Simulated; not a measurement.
**SnO2: deformation potentials from strained cells**

What does a small strain do to the gap and valleys of SnO2? The cell was relaxed beforehand at this level; its volume lies 3.6 % under that of the starting entry.

Main program and level: unnamed code; DFT PBEsol, scalar-relativistic, plane waves, PAW; PAW set soft_1.

### 1. Set-up

The structure is cubic, space group Fd-3m (No. 227). Conventional cell: a = 8.938 Å, b = 8.938 Å, c = 8.938 Å, α = 90.00°, β = 90.00°, γ = 90.00°. Nearest to Sn lie 6 O at 2.10 Å. Nearest to O lie 3 Sn at 2.10 Å. Farther neighbours and most contacts between anions are not listed.

### 2. Tight relaxation

The runs that follow take small differences, which need a base closer to rest than an ordinary relaxation gives.

Contents of input.yaml:

```yaml
crystal:
  lattice:
    - [0.0, 4.4691677559, 4.4691677559]
    - [4.4691677559, 0.0, 4.4691677559]
    - [4.4691677559, 4.4691677559, 0.0]
  atoms:
    - { symbol: Sn, position: [0.125, 0.125, 0.625] }
    - { symbol: Sn, position: [0.625, 0.125, 0.125] }
    - { symbol: Sn, position: [0.125, 0.625, 0.125] }
    - { symbol: Sn, position: [0.125, 0.125, 0.125] }
    - { symbol: O, position: [0.8906378909, 0.8906378909, 0.8906378909] }
    - { symbol: O, position: [0.8906378909, 0.3280863274, 0.8906378909] }
    - { symbol: O, position: [0.8906378909, 0.8906378909, 0.3280863274] }
    - { symbol: O, position: [0.3280863274, 0.8906378909, 0.8906378909] }
    - { symbol: O, position: [0.9219136726, 0.3593621091, 0.3593621091] }
    - { symbol: O, position: [0.3593621091, 0.3593621091, 0.9219136726] }
    - { symbol: O, position: [0.3593621091, 0.9219136726, 0.3593621091] }
    - { symbol: O, position: [0.3593621091, 0.3593621091, 0.3593621091] }
kpoints:
  mp_grid: { grid: [6, 6, 6] }
hamiltonian:
  xc: pbesol
  pseudopotentials: { kind: paw, paw: { folder: soft_1 }, xc_functional: pbe }
scf:
  occupations: { method: fixed }
output:
  forces: true
  stress: true
  eigenvalues: true
basis:
  ecutwfc: 600.0
relax:
  adjacent_minimum: "off"
  f_tol: 0.001
  max_steps: 60
  cell: { stress_tol: 0.01 }
```

The run is started by

```bash
$ dft run input.yaml --threads 4 --pin off --max-ram 10240MiB --backend cpu --events-out ev --progress --plain --runs-dir out
```

Numbers of over 12 decimals in the logs are rounded to 6 here.

Output:

```text
Engine: dft, aarch64-unknown-linux-gnu
Pseudopotentials: kind: paw
Pseudopotential: Sn, paw, valence charge 14, recommended cutoff 420 eV (normal), soft_1/Sn.paw
Pseudopotential: O, paw, valence charge 6, recommended cutoff 420 eV (normal), soft_1/O.paw
Functional definition: PBEsol
  exchange = pbesol_x
  correlation = pbesol_c
Crystal: 12 atoms, lattice volume = 178.529 Å³
[...]
- { symbol: O, position: [0.890638, 0.328086, 0.890638] }
    - { symbol: O, position: [0.890638, 0.890638, 0.328086] }
    - { symbol: O, position: [0.328086, 0.890638, 0.890638] }
    - { symbol: O, position: [0.921913672625, 0.359362109125, 0.359362109125] }
    - { symbol: O, position: [0.359362109125, 0.359362109125, 0.921913672625] }
    - { symbol: O, position: [0.359362109125, 0.921913672625, 0.359362109125] }
    - { symbol: O, position: [0.359362109125, 0.359362109125, 0.359362109125] }
[key lines of the parts left out:]
SCF converged after 8 iterations
Free energy (F): -28283.971764 eV
Fermi energy:    5.501770 eV
P = ⅓ Tr σ = -0.0025 GPa (-0.025 kbar)
```

Elapsed: 11 s, on 4 threads of Arm Neoverse V2, shared host; peak memory 0.87 GiB; 43 s of CPU time.

Little changed from the start: no atom moved by 0.005 Å and no cell edge by 0.1 %.

Numbers from this step:

* free energy: -28283.9718 eV
* pressure: -0.002548 GPa
* energy per atom: -2356.9976 eV
* volume per atom: 14.88 Å³/atom
* VBM k: 0, 0, 0
* CBM k: 0, 0, 0
* gap on the ground-state mesh: 1.991 eV
* direct gap on the ground-state mesh: 1.991 eV

### 3. Effective masses

The curvature is taken from levels at small steps around each extremum, in 13 directions and at two step lengths.

Edit input.yaml of step 2 so:

```diff
@@ -24,13 +24,24 @@
 scf:
-  occupations: { method: fixed }
+  occupations: { method: gaussian, width: 0.01 }
+  n_extra_bands: 18
 output:
-  forces: true
-  stress: true
   eigenvalues: true
+  eigenstates:
+    kpoints:
+      - [0.0, 0.0, 0.0]
+      - [0.0, 0.005690321, 0.005690321]
+      - [0.005690321, 0.0, 0.005690321]
+      - [0.005690321, 0.005690321, 0.0]
+      - [0.004023665, 0.004023665, 0.008047329]
+      - [-0.004023665, 0.004023665, 0.0]
+      - [0.004023665, 0.008047329, 0.004023665]
+      - [-0.004023665, 0.0, 0.004023665]
+      [... 98 more points cut here ...]
 basis:
   ecutwfc: 600.0
-relax:
-  adjacent_minimum: "off"
-  f_tol: 0.001
-  max_steps: 60
-  cell: { stress_tol: 0.01 }
+checkpoint:
+  read: start.run
+  write: ck
+  compress: false
+  write_wavefunctions: false
+  write_every: 100000
```

Output:

```text
Warning: checkpoint.read: basis.xc_grid differs: saved 2, current 1 (points along each axis for each point of the dense box; where the key is left out runs that use forces, runs that use the stress, dielectric runs by a finite field, finite-displacement phonons, runs of phonons.displacement_patterns under a GGA or a meta-GGA, phonons by method: dfpt, dielectric runs by the response, runs on support functions, runs on [...]
[...]
--- Band table (eV; the first three rows and the last of 16) ---
  k-point 0: bands = [... 48 lower, 5.0972, 5.5018, 5.5018, 5.5018, 7.4933, 11.0007, 11.0007, 11.0007, ... 14 higher]
  k-point 1: bands = [... 48 lower, 5.1230, 5.4370, 5.4659, 5.4659, 7.9110, 11.0392, 11.0925, 11.0925, ... 14 higher]
  k-point 2: bands = [... 48 lower, 5.1749, 5.2922, 5.3765, 5.3765, 8.7169, 10.9598, 11.2755, 11.2755, ... 14 higher]
  k-point 15: bands = [... 48 lower, 5.0958, 5.0958, 5.3950, 5.3950, 10.1857, 10.1857, 11.5031, 11.5031, ... 14 higher]
[key lines of the parts left out:]
SCF converged after 2 iterations
Free energy (F): -28283.971846 eV
Fermi energy:    6.497539 eV
```

Elapsed: 29 s, on 4 threads; peak memory 1.4 GiB.

Numbers from this step:

| Property | Result |
| --- | --- |
| energy per atom | -2356.9977 eV |
| gap | 1.992 eV |
| least direct gap at the extrema | 1.992 eV |

Principal masses from central differences at 0.008 and 0.03 1/Å; none where several bands meet, where no mass tensor could be fitted or where the gap at the point is too small for a parabola. Band extrema:

```tsv
band	point	k1	k2	k3	valleys in the zone	degeneracy	E - E_VBM (eV)	direct gap there (eV)	m1 (m_e)	m2 (m_e)	m3 (m_e)	DOS mass of one valley (m_e)	conductivity mass (m_e)	non-parabolicity (1/eV)
conduction	Γ	0	0	0	1	1	1.992	1.992	0.324	0.324	0.324	0.324	0.324	-
valence	Γ	0	0	0	1	3	0	1.992	-	-	-	-	-	-
```

The refined gap is 1.992 eV, within a few meV of the value on the ground-state mesh. The valence top is threefold here, which spin–orbit coupling would split.

### 4. Strained cell: uniform, +0.5 %

Uniform scaling of the cell gives the volume potentials and the stiffness against it.

The cell differs from the one that the last finished run ended in (a 6.320 → 6.352 Å, b 6.320 → 6.352 Å, c 6.320 → 6.352 Å).

Contents of input.yaml:

```yaml
crystal:
  lattice:
    - [0.0, 4.4915135947, 4.4915135947]
    - [4.4915135947, 0.0, 4.4915135947]
    - [4.4915135947, 4.4915135947, 0.0]
  atoms:
    - { symbol: Sn, position: [0.125, 0.125, 0.625] }
    - { symbol: Sn, position: [0.625, 0.125, 0.125] }
    - { symbol: Sn, position: [0.125, 0.625, 0.125] }
    - { symbol: Sn, position: [0.125, 0.125, 0.125] }
    - { symbol: O, position: [0.8906378909, 0.8906378909, 0.8906378909] }
    - { symbol: O, position: [0.8906378909, 0.3280863274, 0.8906378909] }
    - { symbol: O, position: [0.8906378909, 0.8906378909, 0.3280863274] }
    - { symbol: O, position: [0.3280863274, 0.8906378909, 0.8906378909] }
    - { symbol: O, position: [0.9219136726, 0.3593621091, 0.3593621091] }
    - { symbol: O, position: [0.3593621091, 0.3593621091, 0.9219136726] }
    - { symbol: O, position: [0.3593621091, 0.9219136726, 0.3593621091] }
    - { symbol: O, position: [0.3593621091, 0.3593621091, 0.3593621091] }
kpoints:
  mp_grid: { grid: [4, 4, 4] }
hamiltonian:
  xc: pbesol
  pseudopotentials: { kind: paw, paw: { folder: soft_1 }, xc_functional: pbe }
scf:
  occupations: { method: gaussian, width: 0.01 }
  n_extra_bands: 13
output:
  forces: true
  stress: true
  eigenvalues: true
  eigenstates: { kpoints: [[0.0, 0.0, 0.0], [0.0, 0.0, 0.0]] }
  write_potential: true
  volumetric_format: npy
basis:
  ecutwfc: 600.0
relax:
  adjacent_minimum: "off"
  f_tol: 0.002
  max_steps: 30
```

Output:

```text
[...]
- { symbol: O, position: [0.891290, 0.891290, 0.891290] }
    - { symbol: O, position: [0.891290, 0.326129, 0.891290] }
    - { symbol: O, position: [0.891290, 0.891290, 0.326129] }
    - { symbol: O, position: [0.326129, 0.891290, 0.891290] }
    - { symbol: O, position: [0.923871, 0.358710, 0.358710] }
    - { symbol: O, position: [0.358710, 0.358710, 0.923871] }
    - { symbol: O, position: [0.358710, 0.923871, 0.358710] }
    - { symbol: O, position: [0.358710, 0.358710, 0.358710] }
[key lines of the parts left out:]
SCF converged after 2 iterations
Free energy (F): -28283.960488 eV
Fermi energy:    6.281113 eV
P = ⅓ Tr σ = -1.3015 GPa (-13.015 kbar)
```

Run time: 10 s. Hardware: 4 threads; peak memory 0.81 GiB; 39 s of CPU time.

Step by step:

```tsv
step	energy less that of the first step (eV)	largest force component (eV/Å)
1	0.0000	0.0969
2	-0.0065	0.0226
3	-0.0068	0.0000
4	-0.0068	0.0000
```

The run keeps the 48 symmetry operations that it works with, so distortions that break them were not tested.

The atoms that moved most (Å):

```tsv
atom	dx	dy	dz	length
O10	0.006	0.006	-0.006	0.010
O11	0.006	-0.006	0.006	0.010
O9	-0.006	0.006	0.006	0.010
O12	-0.006	-0.006	-0.006	0.010
O7	-0.006	-0.006	0.006	0.010
O8	0.006	-0.006	-0.006	0.010
O6	-0.006	0.006	-0.006	0.010
O5	0.006	0.006	0.006	0.010
```

Final coordinates:

```
Sn O
1.0
     0.00000    4.49151    4.49151
     4.49151    0.00000    4.49151
     4.49151    4.49151    0.00000
Sn O
4 8
Direct
  0.12500 0.12500 0.62500
  0.62500 0.12500 0.12500
  0.12500 0.62500 0.12500
  0.12500 0.12500 0.12500
  0.89129 0.89129 0.89129
  0.89129 0.32613 0.89129
  0.89129 0.89129 0.32613
  0.32613 0.89129 0.89129
  0.92387 0.35871 0.35871
  0.35871 0.35871 0.92387
  0.35871 0.92387 0.35871
  0.35871 0.35871 0.35871
```

From the run's Fermi level; bands 1 to 52 are filled. Levels at the listed points:

```tsv
k1	k2	k3	band 50 (eV)	band 51 (eV)	band 52 (eV)	band 53 (eV)	band 54 (eV)	band 55 (eV)
0	0	0	-0.9492	-0.9492	-0.9492	0.9492	4.472	4.472
0	0	0	-0.9492	-0.9492	-0.9492	0.9492	4.472	4.472
```

The pressure is -1.30 GPa.

From the first step to the last the energy fell by 0.007 eV, and the largest move was 0.010 Å (O9 and 7 other atoms alike).

### 5. Strained cell: uniform, -0.5 %

The same strain reversed: the difference of the two runs gives the linear term.

The cell differs from the one that the last finished run ended in (a 6.352 → 6.289 Å, b 6.352 → 6.289 Å, c 6.352 → 6.289 Å).

Edit input.yaml of step 4 so:

```diff
@@ -2,5 +2,5 @@
   lattice:
-    - [0.0, 4.4915135947, 4.4915135947]
-    - [4.4915135947, 0.0, 4.4915135947]
-    - [4.4915135947, 4.4915135947, 0.0]
+    - [0.0, 4.4468219171, 4.4468219171]
+    - [4.4468219171, 0.0, 4.4468219171]
+    - [4.4468219171, 4.4468219171, 0.0]
   atoms:
```

Output:

```text
[...]
Crystal: 12 atoms, lattice volume = 175.865 Å³
Basis set: ecut = 600 eV, 5961 PW (Γ), exchange–correlation on 108×108×108 points (8 copies of the dense FFT grid, shifted against one another)
Bands: 65, of which v1, the nominal top of the filled ones, is band 52 counted from 1 (51 counted from 0)
Symmetry: 48 space group operations
[...]
- { symbol: O, position: [0.889973, 0.889973, 0.889973] }
    - { symbol: O, position: [0.889973, 0.330081, 0.889973] }
    - { symbol: O, position: [0.889973, 0.889973, 0.330081] }
    - { symbol: O, position: [0.330081, 0.889973, 0.889973] }
    - { symbol: O, position: [0.919919, 0.360027, 0.360027] }
    - { symbol: O, position: [0.360027, 0.360027, 0.919919] }
    - { symbol: O, position: [0.360027, 0.919919, 0.360027] }
    - { symbol: O, position: [0.360027, 0.360027, 0.360027] }
[key lines of the parts left out:]
SCF converged after 5 iterations
Free energy (F): -28283.960261 eV
Fermi energy:    6.718197 eV
P = ⅓ Tr σ = 1.3686 GPa (13.686 kbar)
```

It took 8.4 s on 4 threads; peak memory 0.81 GiB; 32 s of CPU time.

Step by step:

```tsv
step	energy less that of the first step (eV)	largest force component (eV/Å)
1	0.0000	0.1019
2	-0.0070	0.0167
3	-0.0072	0.0001
```

Forces are held to the 48 operations that the run works with; a distortion that breaks them can't arise in this run.

The atoms that moved most (Å):

```tsv
atom	dx	dy	dz	length
O5	-0.006	-0.006	-0.006	0.010
O11	-0.006	0.006	-0.006	0.010
O10	-0.006	-0.006	0.006	0.010
O9	0.006	-0.006	-0.006	0.010
O12	0.006	0.006	0.006	0.010
O8	-0.006	0.006	0.006	0.010
O6	0.006	-0.006	0.006	0.010
O7	0.006	0.006	-0.006	0.010
```

Final coordinates:

```xyz
12
Lattice="0.0000 4.4468 4.4468 4.4468 0.0000 4.4468 4.4468 4.4468 0.0000" Properties=species:S:1:pos:R:3 pbc="T T T"
Sn    3.3351    3.3351    1.1117
Sn    1.1117    3.3351    3.3351
Sn    3.3351    1.1117    3.3351
Sn    1.1117    1.1117    1.1117
O     7.9151    7.9151    7.9151
O     5.4254    7.9151    5.4254
O     5.4254    5.4254    7.9151
O     7.9151    5.4254    5.4254
O     3.2020    5.6917    5.6917
O     5.6917    5.6917    3.2020
O     5.6917    3.2020    5.6917
O     3.2020    3.2020    3.2020
```

From the run's Fermi level; bands 1 to 52 are filled. Levels at the listed points:

```tsv
k1	k2	k3	band 50 (eV)	band 51 (eV)	band 52 (eV)	band 53 (eV)	band 54 (eV)	band 55 (eV)
0	0	0	-1.042	-1.042	-1.042	1.042	4.532	4.532
0	0	0	-1.042	-1.042	-1.042	1.042	4.532	4.532
```

The pressure is 1.37 GPa.

### 6. Strained cell: along z, +0.5 %

A stretch along z lowers the symmetry: it can split degenerate edges and shift valleys on the z axis against those on x and y.

The cell differs from the one that the last finished run ended in (a 6.289 → 6.336 Å, b 6.289 → 6.336 Å, c 6.289 → 6.320 Å).

Edit input.yaml of step 5 so:

```diff
@@ -2,5 +2,5 @@
   lattice:
-    - [0.0, 4.4468219171, 4.4468219171]
-    - [4.4468219171, 0.0, 4.4468219171]
-    - [4.4468219171, 4.4468219171, 0.0]
+    - [0.0, 4.4691677559, 4.4915135947]
+    - [4.4691677559, 0.0, 4.4915135947]
+    - [4.4691677559, 4.4691677559, 0.0]
   atoms:
```

Output:

```text
[...]
Crystal: 12 atoms, lattice volume = 179.422 Å³
Basis set: ecut = 600 eV, 5969 PW (Γ), exchange–correlation on 108×108×108 points (8 copies of the dense FFT grid, shifted against one another)
Bands: 65, of which v1, the nominal top of the filled ones, is band 52 counted from 1 (51 counted from 0)
Symmetry: 16 space group operations
[...]
- { symbol: O, position: [0.891325, 0.891325, 0.889923] }
    - { symbol: O, position: [0.889923, 0.327428, 0.891325] }
    - { symbol: O, position: [0.891325, 0.891325, 0.327428] }
    - { symbol: O, position: [0.327428, 0.889923, 0.891325] }
    - { symbol: O, position: [0.922572, 0.360077, 0.358675] }
    - { symbol: O, position: [0.358675, 0.358675, 0.922572] }
    - { symbol: O, position: [0.360077, 0.922572, 0.358675] }
    - { symbol: O, position: [0.358675, 0.358675, 0.360077] }
[key lines of the parts left out:]
SCF converged after 5 iterations
Free energy (F): -28283.969631 eV
Fermi energy:    6.426159 eV
P = ⅓ Tr σ = -0.4412 GPa (-4.412 kbar)
```

Wall time 16 s (4 threads); peak memory 0.85 GiB; 61 s of CPU time.

The steps of the relaxation:

```tsv
step	energy less that of the first step (eV)	largest force component (eV/Å)
1	0.0000	0.0732
2	-0.0016	0.0157
3	-0.0018	0.0051
4	-0.0018	0.0000
```

Forces are held to the 16 operations that the run works with; a distortion that breaks them can't arise in this run.

The relaxed structure:

```
Sn O
1.0
     0.00000    4.46917    4.49151
     4.46917    0.00000    4.49151
     4.46917    4.46917    0.00000
Sn O
4 8
Direct
  0.12500 0.12500 0.62500
  0.62500 0.12500 0.12500
  0.12500 0.62500 0.12500
  0.12500 0.12500 0.12500
  0.89132 0.89132 0.88992
  0.88992 0.32743 0.89132
  0.89132 0.89132 0.32743
  0.32743 0.88992 0.89132
  0.92257 0.36008 0.35868
  0.35868 0.35868 0.92257
  0.36008 0.92257 0.35868
  0.35868 0.35868 0.36008
```

From the run's Fermi level; bands 1 to 52 are filled. Levels at the listed points:

```tsv
k1	k2	k3	band 50 (eV)	band 51 (eV)	band 52 (eV)	band 53 (eV)	band 54 (eV)	band 55 (eV)
0	0	0	-0.9856	-0.9791	-0.9791	0.9791	4.49	4.49
0	0	0	-0.9856	-0.9791	-0.9791	0.9791	4.49	4.49
```

### 7. Strained cell: along z, -0.5 %

The same strain reversed: the difference of the two runs gives the linear term.

The cell differs from the one that the last finished run ended in (a 6.336 → 6.305 Å, b 6.336 → 6.305 Å, γ 59.8 → 60.2°).

Edit input.yaml of step 6 so:

```diff
@@ -2,4 +2,4 @@
   lattice:
-    - [0.0, 4.4691677559, 4.4915135947]
-    - [4.4691677559, 0.0, 4.4915135947]
+    - [0.0, 4.4691677559, 4.4468219171]
+    - [4.4691677559, 0.0, 4.4468219171]
     - [4.4691677559, 4.4691677559, 0.0]
```

Output:

```text
[...]
Crystal: 12 atoms, lattice volume = 177.637 Å³
Basis set: ecut = 600 eV, 5961 PW (Γ), exchange–correlation on 108×108×108 points (8 copies of the dense FFT grid, shifted against one another)
Bands: 65, of which v1, the nominal top of the filled ones, is band 52 counted from 1 (51 counted from 0)
Symmetry: 16 space group operations
[...]
- { symbol: O, position: [0.889937, 0.889937, 0.891381] }
    - { symbol: O, position: [0.891381, 0.328744, 0.889937] }
    - { symbol: O, position: [0.889937, 0.889937, 0.328744] }
    - { symbol: O, position: [0.328744, 0.891381, 0.889937] }
    - { symbol: O, position: [0.921256, 0.358619, 0.360063] }
    - { symbol: O, position: [0.360063, 0.360063, 0.921256] }
    - { symbol: O, position: [0.358619, 0.921256, 0.360063] }
    - { symbol: O, position: [0.360063, 0.360063, 0.358619] }
[key lines of the parts left out:]
SCF converged after 5 iterations
Free energy (F): -28283.969608 eV
Fermi energy:    6.572906 eV
P = ⅓ Tr σ = 0.4487 GPa (4.487 kbar)
```

Run time: 16 s. Hardware: 4 threads; peak memory 0.84 GiB; 61 s of CPU time.

The steps of the relaxation:

```tsv
step	energy less that of the first step (eV)	largest force component (eV/Å)
1	0.0000	0.0776
2	-0.0017	0.0155
3	-0.0019	0.0050
4	-0.0019	0.0000
```

The run keeps the 16 symmetry operations that it works with, so distortions that break them were not tested.

Final coordinates:

```xyz
12
Lattice="0.0000 4.4692 4.4468 4.4692 0.0000 4.4468 4.4692 4.4692 0.0000" Properties=species:S:1:pos:R:3 pbc="T T T"
Sn    3.3519    3.3519    1.1117
Sn    1.1173    3.3519    3.3351
Sn    3.3519    1.1173    3.3351
Sn    1.1173    1.1173    1.1117
O     7.9610    7.9610    7.9148
O     5.4465    7.9610    5.4257
O     5.4465    5.4465    7.9148
O     7.9610    5.4465    5.4257
O     3.2119    5.7264    5.6914
O     5.7264    5.7264    3.2023
O     5.7264    3.2119    5.6914
O     3.2119    3.2119    3.2023
```

From the run's Fermi level; bands 1 to 52 are filled. Levels at the listed points:

```tsv
k1	k2	k3	band 50 (eV)	band 51 (eV)	band 52 (eV)	band 53 (eV)	band 54 (eV)	band 55 (eV)
0	0	0	-1.015	-1.015	-1.009	1.009	4.506	4.513
0	0	0	-1.015	-1.015	-1.009	1.009	4.506	4.513
```

From the first step to the last the energy fell by 0.002 eV, and the largest move was 0.006 Å (O5 and 7 other atoms alike).

[end of part 1 of 2]

[Launcher and loader lines and one remark on files are left out of these logs.]

[Logs are printed without paths, hosts, clocks, repeated set-up lines and the standing remarks that a program may print on its own settings, such as how far it seeks lower states.]

[Hosts, paths, dates, database ids (printed as entryN), source tags and the programs' standing remarks are cut or masked in the printed files.]
